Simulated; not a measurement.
# Charge state −2 of V_Zn in ZnS (F-43m)

Wanted: the geometry of V_Zn at charge −2 in ZnS (F-43m), and the states that it brings. We take a cell of 54 host atoms with 1 Zn taken out.

Main program and level: unnamed code; plane-wave PAW DFT, r2SCAN; relaxation and single points of a defect supercell at fixed charge in a uniform background.

## 1. Set-up

The cell holds 53 atoms: 26 Zn and 27 S. Cell: a = 11.435 Å, b = 11.435 Å, c = 11.435 Å, α = 60.0°, β = 60.0°, γ = 60.0°. It derives from ZnS (space group F-43m). Nearest the centre at fractional (0.667, 0.333, 0.667): S22 at 2.33 Å, S40 at 2.33 Å, S28 at 2.33 Å, S24 at 2.33 Å, Zn50 at 3.81 Å, Zn43 at 3.81 Å, Zn35 at 3.81 Å, Zn11 at 3.81 Å. The cell carries charge −2.

Screening for the image-charge correction: ε∞ = 6.09, ε0 = 9.21, computed on the host (DFPT, PBEsol, on the r2SCAN cell), and a cell off the functional's own equilibrium shifts the ionic part.

The cell's shortest repeat is 11.4 Å.

## 2. Geometry, r2SCAN

Each atom starts 0.05 Å or so off its site in a random direction: a symmetric start keeps its symmetry, and would miss off-centre moves and Jahn–Teller distortions. Forces are taken at one point at (¼, ¼, ¼). The cell holds 2 electrons more than the neutral one, with a uniform background that keeps it neutral on the whole.

qm2.relax/input.yaml

```yaml
crystal:
  lattice:
    - [0.0, 8.08548368, 8.08548368]
    - [8.08548368, 0.0, 8.08548368]
    - [8.08548368, 8.08548368, 0.0]
  atoms:
    - { symbol: Zn, position: [0.0, 0.0, 0.0] }
    - { symbol: S, position: [0.25, 0.25, 0.25] }
    - { symbol: Zn, position: [0.0, 0.0, 0.33333333] }
    - { symbol: S, position: [0.25, 0.25, 0.58333333] }
    - { symbol: Zn, position: [0.0, 0.0, 0.66666667] }
    - { symbol: S, position: [0.25, 0.25, 0.91666667] }
    - { symbol: Zn, position: [0.0, 0.33333333, 0.0] }
    - { symbol: S, position: [0.25, 0.58333333, 0.25] }
    - { symbol: Zn, position: [0.0, 0.33333333, 0.33333333] }
    - { symbol: S, position: [0.25, 0.58333333, 0.58333333] }
    - { symbol: Zn, position: [0.0, 0.33333333, 0.66666667] }
    - { symbol: S, position: [0.25, 0.58333333, 0.91666667] }
    - { symbol: Zn, position: [0.0, 0.66666667, 0.0] }
    - { symbol: S, position: [0.25, 0.91666667, 0.25] }
    - { symbol: Zn, position: [0.0, 0.66666667, 0.33333333] }
    - { symbol: S, position: [0.25, 0.91666667, 0.58333333] }
    - { symbol: Zn, position: [0.0, 0.66666667, 0.66666667] }
    - { symbol: S, position: [0.25, 0.91666667, 0.91666667] }
    - { symbol: Zn, position: [0.33333333, 0.0, 0.0] }
    - { symbol: S, position: [0.58333333, 0.25, 0.25] }
    - { symbol: Zn, position: [0.33333333, 0.0, 0.33333333] }
    - { symbol: S, position: [0.58333333, 0.25, 0.58333333] }
    - { symbol: Zn, position: [0.33333333, 0.0, 0.66666667] }
    - { symbol: S, position: [0.58333333, 0.25, 0.91666667] }
    - { symbol: Zn, position: [0.33333333, 0.33333333, 0.0] }
    - { symbol: S, position: [0.58333333, 0.58333333, 0.25] }
    - { symbol: Zn, position: [0.33333333, 0.33333333, 0.33333333] }
    - { symbol: S, position: [0.58333333, 0.58333333, 0.58333333] }
    - { symbol: Zn, position: [0.33333333, 0.33333333, 0.66666667] }
    - { symbol: S, position: [0.58333333, 0.58333333, 0.91666667] }
    - { symbol: Zn, position: [0.33333333, 0.66666667, 0.0] }
    - { symbol: S, position: [0.58333333, 0.91666667, 0.25] }
    - { symbol: Zn, position: [0.33333333, 0.66666667, 0.33333333] }
    - { symbol: S, position: [0.58333333, 0.91666667, 0.58333333] }
    - { symbol: Zn, position: [0.33333333, 0.66666667, 0.66666667] }
    - { symbol: S, position: [0.58333333, 0.91666667, 0.91666667] }
    - { symbol: Zn, position: [0.66666667, 0.0, 0.0] }
    - { symbol: S, position: [0.91666667, 0.25, 0.25] }
    - { symbol: Zn, position: [0.66666667, 0.0, 0.33333333] }
    - { symbol: S, position: [0.91666667, 0.25, 0.58333333] }
    - { symbol: Zn, position: [0.66666667, 0.0, 0.66666667] }
    - { symbol: S, position: [0.91666667, 0.25, 0.91666667] }
    - { symbol: Zn, position: [0.66666667, 0.33333333, 0.0] }
    - { symbol: S, position: [0.91666667, 0.58333333, 0.25] }
    - { symbol: Zn, position: [0.66666667, 0.33333333, 0.33333333] }
    - { symbol: S, position: [0.91666667, 0.58333333, 0.58333333] }
    - { symbol: S, position: [0.91666667, 0.58333333, 0.91666667] }
    - { symbol: Zn, position: [0.66666667, 0.66666667, 0.0] }
    - { symbol: S, position: [0.91666667, 0.91666667, 0.25] }
    - { symbol: Zn, position: [0.66666667, 0.66666667, 0.33333333] }
    - { symbol: S, position: [0.91666667, 0.91666667, 0.58333333] }
    - { symbol: Zn, position: [0.66666667, 0.66666667, 0.66666667] }
    - { symbol: S, position: [0.91666667, 0.91666667, 0.91666667] }
  host:
    repeats: [3, 3, 3]
    atoms:
      - { symbol: Zn, position: [0.0, 0.0, 0.0] }
      - { symbol: S, position: [0.75, 0.75, 0.75] }
total_charge: -2
basis:
  ecutwfc: 500
  xc_grid: 2
hamiltonian:
  xc: r2scan
  pseudopotentials: { kind: paw, paw: { folder: soft_1 } }
kpoints:
  mp_grid: { grid: [1, 1, 1], shift: [0.25, 0.25, 0.25] }
scf:
  occupations: { method: fixed }
  max_iter: 100
output:
  forces: true
  charged_corrections:
    epsilon: 6.09
    static_epsilon: 9.21
    defect_position: [0.666667, 0.333333, 0.666667]
relax:
  f_tol: 0.02
  max_steps: 80
  random_displacement: { amplitude: 0.05, seed: 2652 }
checkpoint:
  write: "../qm2.relax.run"
  compress: false
  write_wavefunctions: true
  write_every: 100000
```

Launch:

```console
> dft run input.yaml --threads 4 --pin off --max-ram 15073MiB --backend cpu --events-out ev --progress --plain --runs-dir out
```

Numbers of over 12 decimals in the logs are rounded to 6 here.

The program printed:

```text
[... repeated set-up lines and file paths are left out, and long positions are rounded to six places ...]
Engine: dft, aarch64-unknown-linux-gnu
Pseudopotentials: kind: paw
Pseudopotential: Zn, paw, valence charge 12, recommended cutoff 500 eV (meta_gga), soft_1/Zn.paw
Pseudopotential: S, paw, valence charge 6, recommended cutoff 500 eV (meta_gga), soft_1/S.paw
Functional definition: r2SCAN
  parameter k0 = 0.174
  parameter k1 = 0.065
  parameter a1 = 4.9479
  exchange = r2scan_x(k0 = k0, k1 = k1, a1 = a1)
  correlation = r2scan_c
Crystal: 53 atoms, lattice volume = 1057.178 Å³
Basis set: ecut = 500 eV, 26813 PW (Γ), exchange–correlation on 180×180×180 points (8 copies of the dense FFT grid, shifted against one another)
Bands: 291, of which v1, the nominal top of the filled ones, is band 238 counted from 1 (237 counted from 0)
Symmetry: 1 space group operations
k-points: 1
Non-local potential: Zn, projectors of the file, l = 0: 2, l = 1: 2, l = 2: 3, l = 3: 1
Non-local potential: S, projectors of the file, l = 0: 2, l = 1: 2, l = 2: 1
PAW form: soft (Blöchl's): semilocal exchange-correlation on the pseudo side does not see the compensation charge
PAW frozen core: Zn, regenerated for the run's functional (the file was generated under x = pbe(κ = 0.804, μ = 0.219515), c = pbe(β = 0.066725))
PAW frozen core: S, regenerated for the run's functional (the file was generated under x = pbe(κ = 0.804, μ = 0.219515), c = pbe(β = 0.066725))
PAW one-centre angular grid: Zn, 590 points (default); XC on 160 Gauss nodes
PAW one-centre angular grid: S, 302 points (default); XC on 160 Gauss nodes
Initial density: superposition of atomic densities (chi_scale 0.1, normalization cell, long waves kept (reshape's long-wave potential 0.16 eV rms))
Initial wavefunctions: pseudopotential atomic-orbital guess
Functional: x = r2scan, c = r2scan; τ floored in thin density (d = 2e-4 eV/Å³)
iter 1 solved again at ethr=2.38e-3 eV; its pass at ethr=3.10e-3 eV (dr2=1.14e1 eV) is discarded
SCF iter   1: F=—  HF=-110958.113539 eV  |F-HF|=—  |Δ(HF+E_count)|=         —  Δρ=3.92e-2  dr2=1.14e1  dr2_τ=4.91e-1  ethr=2.38e-3  ⟨swp⟩=1.0  Hψ=1391  notcnv=0  defer=45
preconditioner: auto → Resta (q_TF=auto, 2.389 Å⁻¹)  ε∞=5.6  [insulator: Δε(μ)=3.041 eV  Ē_g=11.616 eV  n_scr=258 (ndim 8)  ℏωp=24.9 eV  f_vac=0.003  ε∞_Penn≈5.6]
SCF iter   2: F=—  HF=-110958.233499 eV  |F-HF|=—  |Δ(HF+E_count)|=   1.20e-1  Δρ=1.89e-2  dr2=3.32e0  dr2_τ=3.07e-2  ethr=2.38e-3  ⟨swp⟩=3.0  Hψ=481  notcnv=0  defer=50
SCF iter   3: F=—  HF=-110958.713550 eV  |F-HF|=—  |Δ(HF+E_count)|=   4.80e-1  Δρ=1.27e-2  dr2=9.48e-1  dr2_τ=1.19e-2  ethr=6.98e-4  ⟨swp⟩=2.0  Hψ=537  notcnv=0  defer=51
SCF iter   4: F=—  HF=-110958.402929 eV  |F-HF|=—  |Δ(HF+E_count)|=   3.11e-1  Δρ=2.41e-3  dr2=5.80e-2  dr2_τ=1.17e-3  ethr=1.99e-4  ⟨swp⟩=3.0  Hψ=460  notcnv=0  defer=51
SCF iter   5: F=—  HF=-110958.414550 eV  |F-HF|=—  |Δ(HF+E_count)|=   1.16e-2  Δρ=5.99e-4  dr2=4.80e-3  dr2_τ=1.93e-4  ethr=1.22e-5  ⟨swp⟩=2.0  Hψ=535  notcnv=0  defer=51
SCF iter   6: F=—  HF=-110958.416497 eV  |F-HF|=—  |Δ(HF+E_count)|=   1.95e-3  Δρ=3.22e-4  dr2=6.92e-4  dr2_τ=7.83e-6  ethr=1.01e-6  ⟨swp⟩=2.0  Hψ=481  notcnv=0  defer=51
SCF iter   7: F=—  HF=-110958.416292 eV  |F-HF|=—  |Δ(HF+E_count)|=   2.05e-4  Δρ=1.61e-4  dr2=2.01e-4  dr2_τ=2.20e-6  ethr=1.45e-7  ⟨swp⟩=2.0  Hψ=457  notcnv=0  defer=51
SCF iter   8: F=—  HF=-110958.416293 eV  |F-HF|=—  |Δ(HF+E_count)|=   1.32e-6  Δρ=4.12e-5  dr2=2.73e-5  dr2_τ=8.54e-7  ethr=4.22e-8  ⟨swp⟩=2.0  Hψ=461  notcnv=0  defer=51
SCF iter   9: F=-110958.416296 eV  HF=-110958.416297 eV  |F-HF|=9.49e-7  |Δ(HF+E_count)|=   3.18e-6  Δρ=1.38e-5  dr2=2.68e-6  dr2_τ=3.08e-8  ethr=2.10e-9  ⟨swp⟩=5.0  Hψ=1012  notcnv=0
SCF 1 converged in 9 iterations: F = -110958.416296 eV  dr2 = 2.68e-6
  greatest PAW one-centre occupation: 0.984 electrons in one spin orbital (limit 2), on the Zn atom at site 42 (counted from 0), in its partial waves of l = 2
relax step   1: F+E_penalty+E_count = -110958.41629559 eV  Δ(F+E_penalty+E_count) = +0.000e0 eV  max|allowed force component| = 1.016e0 eV/Å  Δτ_max = 0.0000 Å  (9 SCF iters, dr2 threshold 1.00e-5 eV, accepted)
[... the SCF cycles and remarks between the steps are left out from here to the last step ...]
relax step   2: F+E_penalty+E_count = -110959.20839630 eV  Δ(F+E_penalty+E_count) = -7.921e-1 eV  max|allowed force component| = 5.360e-1 eV/Å  Δτ_max = 0.0953 Å  (6 SCF iters, dr2 threshold 6.45e-5 eV, accepted)
relax step   3: F+E_penalty+E_count = -110959.44818197 eV  Δ(F+E_penalty+E_count) = -2.398e-1 eV  max|allowed force component| = 7.038e-2 eV/Å  Δτ_max = 0.0866 Å  (6 SCF iters, dr2 threshold 1.80e-5 eV, accepted)
relax step   4: F+E_penalty+E_count = -110959.45144927 eV  Δ(F+E_penalty+E_count) = -3.267e-3 eV  max|allowed force component| = 7.901e-2 eV/Å  Δτ_max = 0.0656 Å  (9 SCF iters, accepted)
SCF iter   1: F=—  HF=-110959.447226 eV  |F-HF|=—  |Δ(HF+E_count)|=         —  Δρ=6.27e-4  dr2=3.27e-3  dr2_τ=1.49e-2  ethr=9.94e-6  ⟨swp⟩=6.0  Hψ=731  notcnv=0  defer=51
SCF iter   2: F=—  HF=-110959.455422 eV  |F-HF|=—  |Δ(HF+E_count)|=   8.20e-3  Δρ=3.62e-4  dr2=8.78e-4  dr2_τ=4.38e-5  ethr=6.87e-7  ⟨swp⟩=3.0  Hψ=623  notcnv=0  defer=51
SCF iter   3: F=—  HF=-110959.455582 eV  |F-HF|=—  |Δ(HF+E_count)|=   1.60e-4  Δρ=1.10e-4  dr2=1.36e-4  dr2_τ=3.58e-6  ethr=1.84e-7  ⟨swp⟩=2.0  Hψ=461  notcnv=0  defer=48
SCF iter   4: F=—  HF=-110959.455599 eV  |F-HF|=—  |Δ(HF+E_count)|=   1.66e-5  Δρ=5.32e-5  dr2=2.19e-5  dr2_τ=2.50e-7  ethr=2.87e-8  ⟨swp⟩=2.0  Hψ=477  notcnv=0  defer=45
SCF iter   5: F=—  HF=-110959.456229 eV  |F-HF|=—  |Δ(HF+E_count)|=   6.30e-4  Δρ=2.27e-5  dr2=5.79e-6  dr2_τ=7.95e-8  ethr=4.60e-9  ⟨swp⟩=2.0  Hψ=457  notcnv=0  defer=45
SCF iter   6: F=—  HF=-110959.456229 eV  |F-HF|=—  |Δ(HF+E_count)|=   1.73e-7  Δρ=7.23e-6  dr2=7.48e-7  dr2_τ=1.23e-8  ethr=1.22e-9  ⟨swp⟩=2.0  Hψ=461  notcnv=0  defer=45
SCF iter   7: F=-110959.456229 eV  HF=-110959.456229 eV  |F-HF|=3.10e-8  |Δ(HF+E_count)|=   1.01e-7  Δρ=2.16e-6  dr2=5.52e-8  dr2_τ=9.28e-10  ethr=2.10e-11  ⟨swp⟩=3.0  Hψ=1250  notcnv=0
SCF 5 converged in 7 iterations: F = -110959.456229 eV  dr2 = 5.52e-8
relax step   5: F+E_penalty+E_count = -110959.45622881 eV  Δ(F+E_penalty+E_count) = -4.780e-3 eV  max|allowed force component| = 1.217e-2 eV/Å  Δτ_max = 0.0375 Å  (7 SCF iters, accepted)
NSCF: frozen V_eff on 1 k-points
the band table was solved once a step of the walk had ended and its energy, with any forces and stress, was formed, with the checks that follow a solve (1311 applications of the Hamiltonian). They found nothing against the state; [...]
iter 1 solved again at ethr=1.16e-11 eV; its pass at ethr=3.10e-3 eV (dr2=5.51e-8 eV) is discarded
SCF iter   1: F=—  HF=-110959.456229 eV  |F-HF|=—  |Δ(HF+E_count)|=         —  Δρ=2.16e-6  dr2=5.51e-8  dr2_τ=9.32e-10  ethr=1.16e-11  ⟨swp⟩=1.0  Hψ=809  notcnv=0
SCF iter   2: F=-110959.456229 eV  HF=-110959.456229 eV  |F-HF|=4.32e-9  |Δ(HF+E_count)|=   5.09e-9  Δρ=1.25e-6  dr2=2.39e-8  dr2_τ=2.34e-10  ethr=1.16e-11  ⟨swp⟩=4.0  Hψ=877  notcnv=0
SCF 6 converged in 2 iterations: F = -110959.456229 eV  dr2 = 2.39e-8
NSCF: frozen V_eff on 1 k-points
the band table was solved once a step of the walk had ended and its energy, with any forces and stress, was formed, with the checks that follow a solve (891 applications of the Hamiltonian). They found nothing against the state; [...]
SCF converged after 2 iterations
Free energy (F): -110959.456229 eV
Harris-Foulkes:  -110959.456229 eV  (|F-HF|=4.32e-9)
Internal energy: -110959.456229 eV  (E = F + TS)
E sigma→0 (E₀):  -110959.456229 eV
Fermi energy:    5.620031 eV
--- Per-component energies (eV) ---
  E_band       = -133.592585
  E_kinetic    = 6682.455399
  E_local      = -60060.282076  (includes V_loc(G=0)·N_el)
  E_nonlocal   = 22426.570554
  E_hartree    = 23014.578403
  E_xc         = -4104.066861
  E_vxc        = -3766.109010  (∫ρ·V_xc dr)
  E_paw        = -66491.440366  (= ΣΔE_a)
  E_vpaw       = -11628.436363  (= ΣTr[D̂ρ^β])
  E_aug_tail   = 0.001829  (compensation charges beyond the density's cutoff)
  E_vtau       = 183.047543  (kinetic-family band-sum trace: ∫τ·v_τ [+ j·A + Jᵃ·Aᵃ] dr)
  E_ewald      = -32419.561371
  E_core_change = -7.711740  (= ΣΔE_core)
  E_smearing   = -0.000000  (= −TS)
  E_closure    = -0.000000  (closes the sum)
  E_deformation_potential = -23.386557  (in the stress; not in F)
  Σ components = -110959.456229   (vs F -110959.456229, Δ=0.00e0)
--- Forces (eV/Å), atoms counted from 1 ---
  atom   1  Zn    -0.00151096     0.00667416    -0.00237709
  atom   2  S      0.00710163    -0.00090112     0.00723318
  [... 8 atoms left out ...]
  atom  11  Zn    -0.00472885     0.00475977    -0.00525259
  [... 10 atoms left out ...]
  atom  22  S      0.00692065    -0.00281086     0.00009850
  [... 1 atom left out ...]
  atom  24  S      0.00866122     0.00112820     0.00530152
  atom  25  Zn    -0.00182913    -0.00060394    -0.00513460
  [... 2 atoms left out ...]
  atom  28  S      0.00631436    -0.00450431     0.00511093
  [... 6 atoms left out ...]
  atom  35  Zn    -0.00067433    -0.00132499    -0.00293081
  [... 4 atoms left out ...]
  atom  40  S      0.00630112     0.00189138     0.01219350
  [... 2 atoms left out ...]
  atom  43  Zn    -0.00342147     0.00122951    -0.00557732
  [... 6 atoms left out ...]
  atom  50  Zn    -0.00527935     0.00452939    -0.00014062
  [... 1 atom left out ...]
  atom  52  Zn     0.00031261     0.00640570    -0.00451039
  [... 1 atom left out ...]
  max |Σ_I F_I| component: 8.35e-4 eV/Å
--- Charged-cell corrections in eV (Makov–Payne, q = -2.000 e, ε = 9.210) ---
  F (periodic)     = -110959.456229  (uncorrected; the corrections below are reported, never added to it)
  E_corr1          = +0.886569  (monopole, q²α_M/2εL)
  F Makov-Payne    = -110958.569660  (F + E_corr1; no measured alignment; for a localised charge, not one spread in a band: unchecked)
  no potential alignment in this run, which stands beside a crystal: run the host's input off dft write-host-input, and read the two finished runs by dft place-levels (neither reads a slab, a wire or a sheet, whose cell leaves a vacuum)
--- Band table (eV) ---
  k-point 0: bands = ["-8.2859", "-7.9042", "-7.7337", "-7.7168", [... 283 left out ...] "12.4619", "12.6808", "12.6822", "12.7611"]
--- Relaxed structure (5 steps of the walk, 5 accepted, 0 SCFs on fresh bases) ---
  F+E_penalty+E_count = -110959.45622881 eV   max|allowed force component| = 1.217e-2 eV/Å
  atoms:
    - { symbol: Zn, position: [-0.001384, 0.000933, -0.001440] }
    - { symbol: S, position: [0.249786, 0.250499, 0.250085] }
    [... 8 atoms left out ...]
    - { symbol: Zn, position: [-0.001868, 0.328917, 0.662486] }
    [... 10 atoms left out ...]
    - { symbol: S, position: [0.587275, 0.253422, 0.587373] }
    [... 1 atom left out ...]
    - { symbol: S, position: [0.585113, 0.251169, 0.911445] }
    - { symbol: Zn, position: [0.343010, 0.328878, -0.001804] }
    [... 2 atoms left out ...]
    - { symbol: S, position: [0.585280, 0.577119, 0.585289] }
    [... 6 atoms left out ...]
    - { symbol: Zn, position: [0.343148, 0.664075, 0.662806] }
    [... 4 atoms left out ...]
    - { symbol: S, position: [0.911154, 0.251150, 0.585348] }
    [... 2 atoms left out ...]
    - { symbol: Zn, position: [0.662602, 0.328844, -0.001832] }
    [... 6 atoms left out ...]
    - { symbol: Zn, position: [0.662461, 0.664364, 0.343173] }
    [... 1 atom left out ...]
    - { symbol: Zn, position: [0.662624, 0.664587, 0.662290] }
    [... 1 atom left out ...]
```

The job ended after 2.8 min (4 threads of Arm Neoverse V2, shared host; peak memory 2.8 GiB; 11 min of CPU time).

Relaxation path:

```
step  energy less that of the first step (eV)  largest force component (eV/Å)
   1                                   0.0000                          1.0159
   2                                  -0.7921                          0.5360
   3                                  -1.0319                          0.0704
   4                                  -1.0352                          0.0790
   5                                  -1.0399                          0.0122
```

The atoms that moved most (Å, from the sites as typed, ahead of the random displacement, the mean shift of all atoms taken out):

```
atom      dx      dy      dz  length
Zn45   0.059   0.058  -0.066   0.106
Zn41   0.058  -0.064   0.059   0.105
Zn29  -0.066   0.057   0.057   0.104
 S22   0.060   0.060   0.059   0.103
Zn52  -0.053  -0.073  -0.050   0.103
Zn11  -0.070  -0.054  -0.051   0.102
Zn43  -0.052  -0.052  -0.069   0.101
 Zn9   0.044   0.058  -0.053   0.090
```

The largest force component ends at 0.0122 eV/Å, within the tolerance of 0.02 eV/Å. The energy fell by 1.04 eV, counted from the randomly displaced start.

The atoms nearest to the centre after the run:

```
atom  distance (Å)
 S22         2.228
 S28         2.276
 S40         2.283
 S24         2.285
Zn45         3.726
Zn29         3.728
Zn41         3.728
Zn52         3.740
Zn35         3.741
Zn11         3.742
Zn43         3.742
Zn50         3.743
 Zn9         3.743
Zn25         3.746
 Zn5         3.749
Zn37         3.751
```

(Continued in part 2 of 2.)

[Logs are printed without paths, hosts, clocks, repeated set-up lines and the standing remarks that a program may print on its own settings, such as how far it seeks lower states.]

[Hosts, paths, dates, database ids (printed as entryN), source tags and the programs' standing remarks are cut or masked in the printed files.]

[A defect's name tells the site on which it was built; relaxed atoms can leave that site.]

[For some hosts the program warned that the k-mesh of the response run may be too coarse for force constants and the static dielectric constant; such warnings are not shown here.]
